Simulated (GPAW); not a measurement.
# Energy-loss spectra of NaC at finite momentum

What would EELS show for NaC at finite q? The cell comes from an older database entry, whose edges can differ from later determinations, mostly by under a per cent.

Program: GPAW 26.7.0. Level of theory: DFT, RPBE, plane-wave PAW (GPAW data sets), scalar-relativistic, RPA, finite momentum transfer. Results are calculated unless marked as measured.

## 1. Set-up

Symmetry: Immm, No. 71, orthorhombic system. The conventional cell has a = 4.189 Å, b = 5.386 Å, c = 6.401 Å, α = 90.00°, β = 90.00°, γ = 90.00°. Nearest to Na lie 6 C at 2.61 to 2.72 Å. Nearest to C lie 1 C at 1.20 Å and 6 Na at 2.61 to 2.72 Å. Farther neighbours are not listed.

As a file:

```cif
data_structure
_symmetry_space_group_name_H-M 'P 1'
_symmetry_Int_Tables_number 1
_cell_length_a 4.6779
_cell_length_b 4.6779
_cell_length_c 4.6779
_cell_angle_alpha 126.798
_cell_angle_beta 109.701
_cell_angle_gamma 93.663
_cell_volume 72.21
loop_
_atom_site_label
_atom_site_type_symbol
_atom_site_fract_x
_atom_site_fract_y
_atom_site_fract_z
_atom_site_occupancy
Na1 Na 0.24460 0.24460 0.00000 1
Na2 Na 0.75540 0.75540 0.00000 1
C3 C 0.38860 0.00000 0.38860 1
C4 C 0.61140 0.00000 0.61140 1
```

## 2. Ground state

The self-consistent density comes first; it also tells whether there is a gap, which decides the occupations and the need for a Drude term.

This step: DFT, RPBE, plane-wave PAW (GPAW data sets), scalar-relativistic, ground state (GPAW 26.7.0).

File gs.py:

```python
from ase import Atoms
from ase.dft.bandgap import bandgap
from gpaw import GPAW, PW, FermiDirac

atoms = Atoms(['Na', 'Na', 'C', 'C'],
              cell=[[-2.09465000, 2.69310000, 3.20035000],
                    [2.09465000, -2.69310000, 3.20035000],
                    [2.09465000, 2.69310000, -3.20035000]],
              scaled_positions=[[0.24460000, 0.24460000, 0.00000000],
                                [0.75540000, 0.75540000, 0.00000000],
                                [0.38860000, 0.00000000, 0.38860000],
                                [0.61140000, 0.00000000, 0.61140000]],
              pbc=[True, True, True])
atoms.calc = GPAW(mode=PW(500), xc='RPBE', kpts={'size': (7, 7, 7), 'gamma': True},
                  occupations=FermiDirac(0.05), maxiter=150, txt='gs.txt')
print('energy (eV)', atoms.get_potential_energy())
print('Fermi level (eV)', atoms.calc.get_fermi_level())
print('valence electrons', atoms.calc.get_number_of_electrons())
print('gap (eV)', bandgap(atoms.calc, output=None)[0])
print('direct gap (eV)', bandgap(atoms.calc, direct=True, output=None)[0])
atoms.calc.write('gs.gpw')
```

On the command line:

```console
$ OMP_NUM_THREADS=1 python gs.py
```

Numbers of over 12 decimals in the logs are rounded to 6 here.

What it wrote:

```text
__  _  _
 | _ |_)|_||  |
 |__||  | ||/\| - 26.7.0

Versions:
  Python: 3.12.14
  ASE:    3.29.0
  Numpy:  2.5.5
  Scipy:  1.18.1
  Libxc:  7.0.0

Input parameters:
  mode=PW(ecut=500.0),
  kpts=MonkhorstPack(size=(7, 7, 7), gamma=True),
  maxiter=150,
  occupations=Occupations(name='fermi-dirac', width=0.05, fixmagmom=False),
  xc=XC(name='RPBE')

Diagonalizing LCAO Hamiltonian
Converting LCAO to pw mode

       Na

[...]
|         16 |        10.878 |     0.000 |
|         17 |        11.365 |     0.000 |

Gap: 3.953 eV
Transition (v -> c):
  (s=0, k=22, n=10, [0.29, 0.29, 0.29]) -> (s=0, k=26, n=11, [0.43, -0.43, 0.00])
Direct/indirect transitions are different
Direct gap: 3.990 eV
Transition at: (s=0, k=26, n=10, [0.43, -0.43, 0.00])

--- standard output ---
energy (eV) -19.084250
Fermi level (eV) 1.723700
valence electrons 22.0
gap (eV) 3.952506
direct gap (eV) 3.990265
[key lines of the parts left out:]
Converged in 9 steps
Free energy:     -19.084250
dipole moment: (-12.210812, 5.703751, -6.778072)  # |e|*Ang
```

The job ended after 31 s (1 thread of Arm Neoverse V2, shared host; peak memory 0.2 GiB).

This step gave:

```
energy                 : -19.08 eV
Fermi energy           : 1.724 eV
gap on the k-mesh      : 3.953 eV
direct gap on the mesh : 3.990 eV
electrons              : 22
```

There is a gap, 3.95 eV on this mesh (points off the mesh can give less).

## 3. Bands for the response

The response needs many more empty bands than the density does.

This step: DFT, RPBE, plane-wave PAW (GPAW data sets), scalar-relativistic, bands at fixed density (GPAW 26.7.0).

File nscf.py:

```python
from ase.dft.bandgap import bandgap
from gpaw import GPAW, FermiDirac

calc = GPAW('gs.gpw').fixed_density(kpts={'size': (8, 8, 8), 'gamma': True}, nbands=52, convergence={'bands': 46},
                                    occupations=FermiDirac(0.001), txt='nscf.txt')
print('gap (eV)', bandgap(calc, output=None)[0])
print('direct gap (eV)', bandgap(calc, direct=True, output=None)[0])
print('top band over the Fermi level (eV)', min(calc.get_eigenvalues(kpt=k)[45] for k in range(len(calc.get_ibz_k_points()))) - calc.get_fermi_level())
calc.write('full.gpw', mode='all')
```

On the command line:

```console
$ OMP_NUM_THREADS=1 python nscf.py
```

What it wrote:

```text
Diagonalizing LCAO Hamiltonian
Converting LCAO to pw mode
convergence criteria:
- Maximum integral of absolute [eigenst]ate change: 4e-08 eV^2 / valence electron
maximum number of iterations: 150

SCF iterations
|iter     |      energy | eigst |  dens |
|iter:   1||             | +3.56 |       |
|iter:   2||             | +2.22 |       |
|iter:   3||             | +1.15 |       |
[...]
|iter:  11||             | -6.75 |       |
|iter:  12||             | -7.35 |       |
|iter:  13||             | -7.86c|       |
SCF steps: 13
  __  _  _
 | _ |_)|_||  |
 |__||  | ||/\| - 26.7.0

Versions:
  Python: 3.12.14
  ASE:    3.29.0
  Numpy:  2.5.5
  Scipy:  1.18.1
  Libxc:  7.0.0

Input parameters:
  mode=PW(ecut=500.0),
  convergence={'bands': 46},
  gpts=array([25, 25, 25]),
  kpts=MonkhorstPack(size=(8, 8, 8), gamma=True),
  maxiter=150,
  nbands=52,
  occupations=Occupations(name='fermi-dirac', width=0.001, fixmagmom=False),
  parallel={},
  xc=XC(name='RPBE')

--- standard output ---
gap (eV) 3.822602
direct gap (eV) 3.852159
top band over the Fermi level (eV) 31.021971
```

The job ended after 2.8 min (1 thread; peak memory 0.34 GiB).

This step gave:

| Item | Value |
| --- | --- |
| gap on the k-mesh | 3.823 eV |
| direct gap on the mesh | 3.852 eV |

## 4. Loss at finite momentum

The inverse dielectric function at finite momentum is what electrons and inelastic X-rays measure.

This step: DFT, RPBE, plane-wave PAW (GPAW data sets), scalar-relativistic, RPA, finite momentum transfer (GPAW 26.7.0).

File eels.py:

```python
import numpy as np
from gpaw.response.df import DielectricFunction

df = DielectricFunction('full.gpw', frequencies={'type': 'nonlinear', 'domega0': 0.03, 'omega2': 8},
                        ecut=30,
                        eta=0.15,
                        nbands=46,
                        txt='df.txt')
for i, q_c in enumerate([[0.0000000000, 0.1250000000, 0.0000000000], [0.0000000000, 0.2500000000, 0.0000000000], [0.0000000000, 0.5000000000, 0.0000000000]]):
    df.get_eels_spectrum(xc='RPA', q_c=np.array(q_c), filename=f'eels_{i}.csv')
```

On the command line:

```console
$ OMP_NUM_THREADS=1 python eels.py
```

What it wrote:

```text
Using integrator: PointIntegrator
NonLinearFrequencyDescriptor(from 0.000 to 58.501 eV, 485 points)
Nonperiodic BCs:  [False False False]
Using integrator: PointIntegrator
NonLinearFrequencyDescriptor(from 0.000 to 58.501 eV, 485 points)
Nonperiodic BCs:  [False False False]

Calculating chi0 body with:
    Ground state adapter containing:
    Number of spins: 1
    Number of kpoints: 512
    Number of irreducible kpoints: 95
    Number of completely occupied states: 11
    Number of partially occupied states: 11

    Linear response parametrization:
    q_c: [0.0, 0.125, 0.0]
    Number of frequency points: 485
    Planewave cutoff: 30.0
    Number of bands: 46
    Number of planewaves: 23
    Broadening (eta): 0.15

Integrating chi0 body.

Symmetries of q_c:
    Direct symmetries (Uq -> q): 2
    Indirect symmetries (TUq -> q): 0
In total 2 allowed symmetries.

288 groups of equivalent kpoints. 43.75% reduction.

Integral kind: spectral function
```

The job ended after 63 s (1 thread; peak memory 0.23 GiB).

Read-outs, printed or worked out from the files:

* centre of weight of the strongest loss peak in the window: 13.13 eV

The momentum lies along (0.84, 0.00, 0.55); sum at mesh points, not converged in k. Table of loss function −Im 1/ε(q,E) by energy loss; read off at these points:

```tsv
energy loss (eV)	q = 0.22 Å⁻¹	q = 0.45 Å⁻¹	q = 0.90 Å⁻¹
0.0	0	0	0
1.0	0.00106	9.8e-4	7.4e-4
2.0	0.00232	0.00214	0.00161
3.0	0.00418	0.00382	0.00281
4.0	0.0125	0.0102	0.00576
5.0	0.0316	0.0311	0.0251
6.0	0.0995	0.0756	0.0452
7.0	0.186	0.179	0.128
8.0	0.284	0.273	0.199
9.0	0.280	0.278	0.292
10.0	0.458	0.423	0.322
11.0	0.698	0.636	0.464
12.0	0.756	0.697	0.444
13.0	1.18	0.993	0.623
13.2	1.22	0.985	0.573
14.0	0.920	0.883	0.606
15.0	0.639	0.623	0.480
16.0	0.519	0.515	0.438
17.0	0.375	0.364	0.364
18.0	0.352	0.379	0.371
19.0	0.407	0.457	0.519
20.0	0.478	0.511	0.536
20.6	0.514	0.540	0.584
21.0	0.487	0.516	0.546
22.0	0.449	0.467	0.459
22.9	0.512	0.505	0.503
23.0	0.506	0.517	0.509
24.0	0.398	0.398	0.409
25.0	0.277	0.278	0.310
26.0	0.231	0.231	0.247
27.0	0.224	0.228	0.252
28.0	0.210	0.228	0.253
29.0	0.250	0.248	0.259
```

## 5. What came out

| Property | Result |
| --- | --- |
| centre of weight of the strongest loss peak in the window (loss at finite momentum, q = 0.22 per Å) | 13.1 eV |

In words: At q = 0.22 Å⁻¹ the loss function has distinct maxima near 13.1 eV, 20.6 eV and 22.9 eV. Heights and fine structure depend on the k-mesh and the broadening typed. The window ends at 30 eV, and stronger loss can lie above it. Excitons are missing, and the RPBE gap sets the onset of loss too low as a rule.

[Machine, clock and banner lines and Python warnings are left out of the logs.]

[Logs are printed without paths, hosts, clocks, repeated set-up lines and the standing remarks that a program may print on its own settings, such as how far it seeks lower states.]

[Hosts, paths, dates, database ids (printed as entryN), source tags and the programs' standing remarks are cut or masked in the printed files.]
